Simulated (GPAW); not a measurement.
# Cost against accuracy in the optics of MoS2

How far do the settings move the optical read-outs of MoS2? The cell comes from an older database entry, whose edges can differ from later determinations, mostly by under a per cent.

Calculated with GPAW 26.7.0; DFT, PBE, plane-wave PAW (GPAW data sets), scalar-relativistic, RPA, optical limit.

Most raw output is cut from this account.

The database entry behind the starting cell differs from later determinations by our own check (about 0.3 % long), so it need not match the best structure at ambient conditions.

## (1) Set-up

It takes space group P6_3/mmc (No. 194, hexagonal). The conventional cell has a = 3.169 Å, b = 3.169 Å, c = 12.324 Å, α = 90.00°, β = 90.00°, γ = 120.00°. Nearest to Mo lie 6 S at 2.41 Å. Nearest to S lie 3 Mo at 2.41 Å. Farther neighbours and most contacts between anions are not listed.

Coordinates:

```cif
data_structure
_symmetry_space_group_name_H-M 'P 1'
_symmetry_Int_Tables_number 1
_cell_length_a 3.1690
_cell_length_b 3.1690
_cell_length_c 12.3240
_cell_angle_alpha 90.000
_cell_angle_beta 90.000
_cell_angle_gamma 120.000
_cell_volume 107.18
loop_
_atom_site_label
_atom_site_type_symbol
_atom_site_fract_x
_atom_site_fract_y
_atom_site_fract_z
_atom_site_occupancy
Mo1 Mo 0.66667 0.33333 0.75000 1
Mo2 Mo 0.33333 0.66667 0.25000 1
S3 S 0.66667 0.33333 0.37700 1
S4 S 0.33333 0.66667 0.87700 1
S5 S 0.66667 0.33333 0.12300 1
S6 S 0.33333 0.66667 0.62300 1
```

## (2) Ground state

The self-consistent density comes first; it also tells whether there is a gap, which decides the occupations and the need for a Drude term.

This step: DFT, PBE, plane-wave PAW (GPAW data sets), scalar-relativistic, ground state (GPAW 26.7.0).

The input, gs.py:

```python
from ase import Atoms
from ase.dft.bandgap import bandgap
from gpaw import GPAW, PW, FermiDirac

atoms = Atoms(['Mo', 'Mo', 'S', 'S', 'S', 'S'],
              cell=[[3.169000000004, 0.000000000000, 0.000000000000],
                    [-1.584500000002, 2.744434504596, 0.000000000000],
                    [0.000000000000, 0.000000000000, 12.324000000000]],
              scaled_positions=[[0.666666666667, 0.333333333333, 0.750000000000],
                                [0.333333333333, 0.666666666667, 0.250000000000],
                                [0.666666666667, 0.333333333333, 0.377000000000],
                                [0.333333333333, 0.666666666667, 0.877000000000],
                                [0.666666666667, 0.333333333333, 0.123000000000],
                                [0.333333333333, 0.666666666667, 0.623000000000]],
              pbc=[True, True, True])
atoms.calc = GPAW(mode=PW(450), xc='PBE', kpts={'size': (9, 9, 2), 'gamma': True},
                  occupations=FermiDirac(0.05), maxiter=150, txt='gs.txt')
print('energy (eV)', atoms.get_potential_energy())
print('Fermi level (eV)', atoms.calc.get_fermi_level())
print('valence electrons', atoms.calc.get_number_of_electrons())
print('gap (eV)', bandgap(atoms.calc, output=None)[0])
print('direct gap (eV)', bandgap(atoms.calc, direct=True, output=None)[0])
atoms.calc.write('gs.gpw')
```

Command:

```sh
OMP_NUM_THREADS=1 python gs.py
```

Elapsed: 31 s, on 1 thread of Arm Neoverse V2, shared host; peak memory 0.19 GiB.

Numbers from this step:

| Item | Value |
| --- | --- |
| energy | -44.11 eV |
| Fermi energy | 8.580 eV |
| gap on the k-mesh | 0.9550 eV |
| direct gap on the mesh | 1.637 eV |
| electrons | 52 |

There is a gap, 0.96 eV on this mesh (points off the mesh can give less), so no carriers' term is needed.

## (3) Bands for the response

At the fixed density, many empty bands are solved on the mesh of the response, since the spectrum sums over them.

This step: DFT, PBE, plane-wave PAW (GPAW data sets), scalar-relativistic, bands at fixed density (GPAW 26.7.0).

The input, nscf.py:

```python
from ase.dft.bandgap import bandgap
from gpaw import GPAW, FermiDirac

calc = GPAW('gs.gpw').fixed_density(kpts={'size': (12, 12, 6), 'gamma': True}, nbands=68, convergence={'bands': 62},
                                    occupations=FermiDirac(0.001), txt='nscf.txt')
print('gap (eV)', bandgap(calc, output=None)[0])
print('direct gap (eV)', bandgap(calc, direct=True, output=None)[0])
print('top band over the Fermi level (eV)', min(calc.get_eigenvalues(kpt=k)[61] for k in range(len(calc.get_ibz_k_points()))) - calc.get_fermi_level())
calc.write('full.gpw', mode='all')
```

Command:

```sh
OMP_NUM_THREADS=1 python nscf.py
```

Elapsed: 5.9 min, on 1 thread; peak memory 0.48 GiB.

Read-outs, printed or worked out from the files:

```
gap on the k-mesh : 0.8810 eV
```

## (4) Dielectric function, RPA

Local fields let the induced charge screen the field inside the cell, which as a rule lowers ε, most along directions where the density is uneven.

This step: DFT, PBE, plane-wave PAW (GPAW data sets), scalar-relativistic, RPA, optical limit (GPAW 26.7.0).

The input, df.py:

```python
from gpaw.response.df import DielectricFunction

df = DielectricFunction('full.gpw', frequencies={'type': 'nonlinear', 'domega0': 0.03, 'omega2': 8},
                        ecut=50,
                        eta=0.15,
                        nbands=62,
                        txt='df.txt')
for direction in ['x', 'z']:
    df.get_dielectric_function(xc='RPA', direction=direction, filename=f'df_{direction}.csv')
```

Command:

```sh
OMP_NUM_THREADS=1 python df.py
```

The job ended after 47 s (1 thread; peak memory 0.42 GiB).

Read-outs, printed or worked out from the files:

* electronic dielectric constant ε∞, mean over x, y and z (by symmetry where fewer were run): 11.09
* main peak of Im epsilon, first axis: 2.939 eV

The Im ε has structure finer than the step of the table below, so its rows give means over 0.5 eV, whole bins alone (the curve runs from 0 to 15.8 eV). Peaks (eV: height): E ∥ x 2.94: 21.8; E ∥ z 2.55: 4.52, 7.61: 4.13, 9.62: 7.00, 14.49: 2.70.

Values under the direct gap are tails of Lorentzian lines. Table of Im ε by photon energy; means over each step:

| photon energy (eV) | E ∥ x | E ∥ z |
| --- | --- | --- |
| 0.5 | 0.197 | 0.0381 |
| 1.0 | 0.526 | 0.0921 |
| 1.5 | 1.94 | 0.208 |
| 2.0 | 6.16 | 0.767 |
| 2.5 | 15.1 | 3.81 |
| 3.0 | 20.6 | 3.78 |
| 3.5 | 14.5 | 2.98 |
| 4.0 | 14.1 | 2.93 |
| 4.5 | 12.3 | 2.51 |
| 5.0 | 9.97 | 2.31 |
| 5.5 | 8.84 | 2.43 |
| 6.0 | 6.64 | 2.66 |
| 6.5 | 5.52 | 2.54 |
| 7.0 | 4.56 | 3.05 |
| 7.5 | 3.71 | 3.80 |
| 8.0 | 2.65 | 3.46 |
| 8.5 | 2.03 | 3.04 |
| 9.0 | 2.50 | 4.07 |
| 9.5 | 3.11 | 6.56 |
| 10.0 | 3.77 | 6.77 |
| 10.5 | 3.98 | 6.29 |
| 11.0 | 3.83 | 5.44 |
| 11.5 | 3.37 | 5.50 |
| 12.0 | 2.78 | 4.61 |
| 12.5 | 2.38 | 3.62 |
| 13.0 | 2.32 | 2.84 |
| 13.5 | 1.86 | 2.12 |
| 14.0 | 1.80 | 1.96 |
| 14.5 | 1.70 | 2.51 |
| 15.0 | 1.50 | 2.24 |
| 15.5 | 1.29 | 2.42 |

## (5) Scissors of 1 eV

A scissors shift moves all empty bands up rigidly, as a cheap stand-in for the quasiparticle correction.

Changes to df.py since step 4:

```diff
@@ -6,4 +6,5 @@
                         nbands=62,
+                        eshift=1,
                         txt='df.txt')
-for direction in ['x', 'z']:
+for direction in ['x']:
     df.get_dielectric_function(xc='RPA', direction=direction, filename=f'df_{direction}.csv')
```

Command:

```sh
OMP_NUM_THREADS=1 python df.py
```

The job ended after 47 s (1 thread; peak memory 0.42 GiB).

Numbers from this step:

| Property | Result |
| --- | --- |
| electronic dielectric constant ε∞ along x | 11.04 |
| main peak of Im epsilon, first axis | 3.938 eV |

The runs together. The Im ε by photon energy; read off at these points:

| photon energy (eV) | base run | scissors of 1 eV |
| --- | --- | --- |
| 0.00 | 0 | 0 |
| 0.50 | 0.192 | 0.0753 |
| 1.00 | 0.504 | 0.167 |
| 1.50 | 1.70 | 0.307 |
| 2.00 | 5.62 | 0.588 |
| 2.50 | 15.1 | 1.77 |
| 2.94 | 21.8 | 4.71 |
| 3.00 | 21.5 | 5.71 |
| 3.50 | 14.0 | 15.3 |
| 3.94 | 14.1 | 22.0 |
| 4.00 | 14.5 | 21.7 |
| 4.50 | 12.3 | 14.1 |
| 5.00 | 9.65 | 14.5 |
| 5.50 | 9.00 | 12.3 |
| 6.00 | 6.55 | 9.71 |
| 6.50 | 5.61 | 9.03 |
| 7.00 | 4.59 | 6.57 |
| 7.50 | 3.70 | 5.64 |
| 8.00 | 2.58 | 4.61 |
| 8.50 | 1.95 | 3.72 |
| 9.00 | 2.39 | 2.60 |
| 9.50 | 2.94 | 1.97 |
| 10.00 | 3.79 | 2.41 |
| 10.50 | 4.03 | 2.96 |
| 10.59 | 4.09 | 3.16 |
| 11.00 | 3.73 | 3.80 |
| 11.50 | 3.35 | 4.04 |
| 12.00 | 2.80 | 3.74 |
| 12.50 | 2.32 | 3.36 |
| 13.00 | 2.39 | 2.81 |
| 13.50 | 1.79 | 2.33 |
| 14.00 | 1.78 | 2.39 |
| 14.50 | 1.70 | 1.80 |
| 15.00 | 1.51 | 1.80 |
| 15.50 | 1.31 | 1.72 |

ε∞ along x goes from 13.7 to 11.0 and the main peak goes from 2.94 to 3.94 eV, at about the same cost with the bands' step included (this step alone took 47 s, against 47 s). The two runs hold different numbers of directions, so their times don't compare closely.

## (6) Bootstrap kernel with scissors of 2 eV

A long-range kernel whose strength is iterated with ε.

This step: DFT, PBE, plane-wave PAW (GPAW data sets), scalar-relativistic, linear-response TDDFT with the bootstrap kernel, optical limit (GPAW 26.7.0).

The input, df.py:

```python
from gpaw.response.df import DielectricFunction

df = DielectricFunction('full.gpw', frequencies={'type': 'nonlinear', 'domega0': 0.03, 'omega2': 8},
                        ecut=50,
                        eta=0.15,
                        nbands=62,
                        eshift=2,
                        txt='df.txt')
for direction in ['x']:
    df.get_dielectric_function(xc='Bootstrap', direction=direction, filename=f'df_{direction}.csv')
```

Command:

```sh
OMP_NUM_THREADS=1 python df.py
```

Elapsed: 47 s, on 1 thread; peak memory 0.42 GiB.

This step gave:

- electronic dielectric constant ε∞ along x: 10.24
- main peak of Im epsilon, first axis: 4.754 eV

The runs together. Table of Im ε by photon energy; read off at these points:

| photon energy (eV) | base run | bootstrap kernel with scissors of 2 eV |
| --- | --- | --- |
| 0.00 | 0 | 0 |
| 0.50 | 0.192 | 0.0469 |
| 1.00 | 0.504 | 0.100 |
| 1.50 | 1.70 | 0.169 |
| 2.00 | 5.62 | 0.269 |
| 2.50 | 15.1 | 0.442 |
| 2.94 | 21.8 | 0.756 |
| 3.00 | 21.5 | 0.825 |
| 3.50 | 14.0 | 2.59 |
| 4.00 | 14.5 | 9.08 |
| 4.50 | 12.3 | 22.8 |
| 4.75 | 11.1 | 26.8 |
| 5.00 | 9.65 | 23.7 |
| 5.50 | 9.00 | 14.3 |
| 6.00 | 6.55 | 14.7 |
| 6.50 | 5.61 | 11.5 |
| 7.00 | 4.59 | 8.97 |
| 7.50 | 3.70 | 8.24 |
| 8.00 | 2.58 | 6.02 |
| 8.50 | 1.95 | 5.20 |
| 9.00 | 2.39 | 4.29 |
| 9.50 | 2.94 | 3.48 |
| 10.00 | 3.79 | 2.44 |
| 10.50 | 4.03 | 1.91 |
| 10.59 | 4.09 | 1.99 |
| 11.00 | 3.73 | 2.38 |
| 11.50 | 3.35 | 2.94 |
| 12.00 | 2.80 | 3.73 |
| 12.50 | 2.32 | 3.95 |
| 13.00 | 2.39 | 3.61 |
| 13.50 | 1.79 | 3.18 |
| 14.00 | 1.78 | 2.69 |
| 14.50 | 1.70 | 2.23 |
| 15.00 | 1.51 | 2.29 |
| 15.50 | 1.31 | 1.74 |

ε∞ along x goes from 13.7 to 10.2 and the main peak goes from 2.94 to 4.75 eV, at about the same cost with the bands' step included (this step alone took 47 s, against 47 s). Kernel and scissors change together here, so their effects are mixed. The two runs hold different numbers of directions, so their times don't compare closely.

## (7) Broadening, 0.02 eV

The broadening is typed; it stands in for lifetimes and for the finite mesh, and it sets peak heights.

This step: DFT, PBE, plane-wave PAW (GPAW data sets), scalar-relativistic, RPA, optical limit (GPAW 26.7.0).

The input, df.py:

```python
from gpaw.response.df import DielectricFunction

df = DielectricFunction('full.gpw', frequencies={'type': 'nonlinear', 'domega0': 0.03, 'omega2': 8},
                        ecut=50,
                        eta=0.02,
                        nbands=62,
                        txt='df.txt')
for direction in ['x']:
    df.get_dielectric_function(xc='RPA', direction=direction, filename=f'df_{direction}.csv')
```

Command:

```sh
OMP_NUM_THREADS=1 python df.py
```

Elapsed: 47 s, on 1 thread; peak memory 0.42 GiB.

This step gave:

| Property | Result |
| --- | --- |
| electronic dielectric constant ε∞ along x | 13.73 |

The sum runs over mesh points 0.19 Å⁻¹ apart with no interpolation, so peaks are partly noise of the mesh and static values carry its error.

The Im ε has structure finer than the step of the table below, so its rows give means over 0.5 eV, whole bins alone (the curve runs from 0 to 15.8 eV). Peaks (eV: height): base run 2.94: 21.8; broadening, 0.02 eV 2.17: 13.2, 2.47: 19.0, 2.78: 27.6, 2.94: 28.3, 4.02: 19.0, 4.84: 14.3, 5.32: 11.0.

The runs together. Im ε against photon energy; means over each step:

| photon energy (eV) | base run | broadening, 0.02 eV |
| --- | --- | --- |
| 0.5 | 0.197 | 0.0264 |
| 1.0 | 0.526 | 0.0716 |
| 1.5 | 1.94 | 1.26 |
| 2.0 | 6.16 | 5.45 |
| 2.5 | 15.1 | 16.2 |
| 3.0 | 20.6 | 24.7 |
| 3.5 | 14.5 | 13.9 |
| 4.0 | 14.1 | 14.9 |
| 4.5 | 12.3 | 12.6 |
| 5.0 | 9.97 | 10.0 |
| 5.5 | 8.84 | 9.39 |
| 6.0 | 6.64 | 6.51 |
| 6.5 | 5.52 | 5.48 |
| 7.0 | 4.56 | 4.56 |
| 7.5 | 3.71 | 3.61 |
| 8.0 | 2.65 | 2.40 |
| 8.5 | 2.03 | 1.65 |
| 9.0 | 2.50 | 2.38 |
| 9.5 | 3.11 | 3.00 |
| 10.0 | 3.77 | 3.97 |
| 10.5 | 3.98 | 4.24 |
| 11.0 | 3.83 | 3.88 |
| 11.5 | 3.37 | 3.47 |
| 12.0 | 2.78 | 2.86 |
| 12.5 | 2.38 | 2.23 |
| 13.0 | 2.32 | 2.45 |
| 13.5 | 1.86 | 1.72 |
| 14.0 | 1.80 | 1.79 |
| 14.5 | 1.70 | 1.74 |
| 15.0 | 1.50 | 1.50 |
| 15.5 | 1.29 | 1.28 |

ε∞ along x stays at 13.7, at about the same cost with the bands' step included (this step alone took 47 s, against 47 s). The two runs hold different numbers of directions, so their times don't compare closely.

## (8) Long-range kernel, α = 0.35 with scissors of 1 eV

A model kernel that shifts strength to the edge, as excitons do.

This step: DFT, PBE, plane-wave PAW (GPAW data sets), scalar-relativistic, linear-response TDDFT with the long-range kernel, α = 0.35, optical limit (GPAW 26.7.0).

The input, df.py:

```python
from gpaw.response.df import DielectricFunction

df = DielectricFunction('full.gpw', frequencies={'type': 'nonlinear', 'domega0': 0.03, 'omega2': 8},
                        ecut=50,
                        eta=0.15,
                        nbands=62,
                        eshift=1,
                        txt='df.txt')
for direction in ['x']:
    df.get_dielectric_function(xc='LR0.35', direction=direction, filename=f'df_{direction}.csv')
```

Command:

```sh
OMP_NUM_THREADS=1 python df.py
```

It took 46 s on 1 thread; peak memory 0.42 GiB.

Numbers from this step:

```
electronic dielectric constant ε∞ along x : 14.97
main peak of Im epsilon, first axis       : 3.394 eV
```

The runs together. Table of Im ε by photon energy; read off at these points:

| photon energy (eV) | base run | long-range kernel, α = 0.35 with scissors of 1 eV |
| --- | --- | --- |
| 0.00 | 0 | 0 |
| 0.50 | 0.192 | 0.147 |
| 1.00 | 0.504 | 0.337 |
| 1.50 | 1.70 | 0.658 |
| 2.00 | 5.62 | 1.42 |
| 2.50 | 15.1 | 5.55 |
| 2.94 | 21.8 | 18.8 |
| 3.00 | 21.5 | 23.8 |
| 3.38 | 15.0 | 37.9 |
| 3.50 | 14.0 | 36.3 |
| 4.00 | 14.5 | 21.3 |
| 4.50 | 12.3 | 13.4 |
| 5.00 | 9.65 | 13.7 |
| 5.50 | 9.00 | 10.0 |
| 6.00 | 6.55 | 7.82 |
| 6.50 | 5.61 | 7.08 |
| 7.00 | 4.59 | 5.25 |
| 7.50 | 3.70 | 4.61 |
| 8.00 | 2.58 | 3.86 |
| 8.50 | 1.95 | 3.16 |
| 9.00 | 2.39 | 2.22 |
| 9.50 | 2.94 | 1.82 |
| 10.00 | 3.79 | 2.35 |
| 10.50 | 4.03 | 2.92 |
| 10.59 | 4.09 | 3.14 |
| 11.00 | 3.73 | 3.64 |
| 11.50 | 3.35 | 3.81 |
| 12.00 | 2.80 | 3.43 |
| 12.50 | 2.32 | 2.91 |
| 13.00 | 2.39 | 2.51 |
| 13.50 | 1.79 | 2.08 |
| 14.00 | 1.78 | 2.14 |
| 14.50 | 1.70 | 1.61 |
| 15.00 | 1.51 | 1.63 |
| 15.50 | 1.31 | 1.55 |

ε∞ along x goes from 13.7 to 15.0 and the main peak goes from 2.94 to 3.39 eV, at about the same cost with the bands' step included (this step alone took 46 s, against 47 s). Kernel and scissors change together here, so their effects are mixed. The two runs hold different numbers of directions, so their times don't compare closely.

## (9) Runs side by side

Times include the step that made the bands; memory is that of the last step alone.

Times are for 1 thread of Arm Neoverse V2, shared host. The series side by side:

| no. | run | electronic dielectric constant ε∞ along x | time | memory (GiB) |
| --- | --- | --- | --- | --- |
| 1 | dielectric function, RPA | 13.70 | 6.7 min | 0.42 |
| 2 | scissors of 1 eV | 11.04 | 6.7 min | 0.42 |
| 3 | bootstrap kernel with scissors of 2 eV | 10.24 | 6.7 min | 0.42 |
| 4 | broadening, 0.02 eV (k not converged) | 13.73 | 6.7 min | 0.42 |
| 5 | long-range kernel, α = 0.35 with scissors of 1 eV | 14.97 | 6.7 min | 0.42 |

## (10) Outcome

| Quantity | Value |
| --- | --- |
| electronic dielectric constant ε∞, mean over x, y and z (by symmetry where fewer were run) (RPA) | 11.1 |
| main peak of Im epsilon, first axis | 2.94 eV |

What this shows: ε∞ moves most in “bootstrap kernel with scissors of 2 eV, E ∥ x” (-25 %), “scissors of 1 eV, E ∥ x” (-19 %) and “long-range kernel, α = 0.35 with scissors of 1 eV, E ∥ x” (+9 %). It changes by under 1 % in “broadening, 0.02 eV, E ∥ x”. On the mesh the gap is 0.88 eV and the least direct gap 1.64 eV, so on this mesh the band edges lie at different points. Across the runs of step 9 the electronic dielectric constant ε∞ along x runs from 10.2 (bootstrap kernel with scissors of 2 eV) to 15.0 (long-range kernel, α = 0.35 with scissors of 1 eV). In the base spectrum excitons and phonon-assisted transitions are missing; PBE gaps are as a rule too small, which pulls the onset down and ε∞ up. Long-range and bootstrap kernels model the attraction of electron and hole only roughly. The sum runs over mesh points, so small or evenly spaced maxima can still be ripples of the mesh. The curves end at 16 eV, about where the summed bands run out. In this version of GPAW the matrix elements of the optical limit are incomplete, which can lower ε − 1 by up to a tenth where first-row anions or d states rule, and shift it by more in d metals.

[Machine, clock and banner lines and Python warnings are left out of the logs.]

[Logs are printed without paths, hosts, clocks, repeated set-up lines and the standing remarks that a program may print on its own settings, such as how far it seeks lower states.]

[Hosts, paths, dates, database ids (printed as entryN), source tags and the programs' standing remarks are cut or masked in the printed files.]
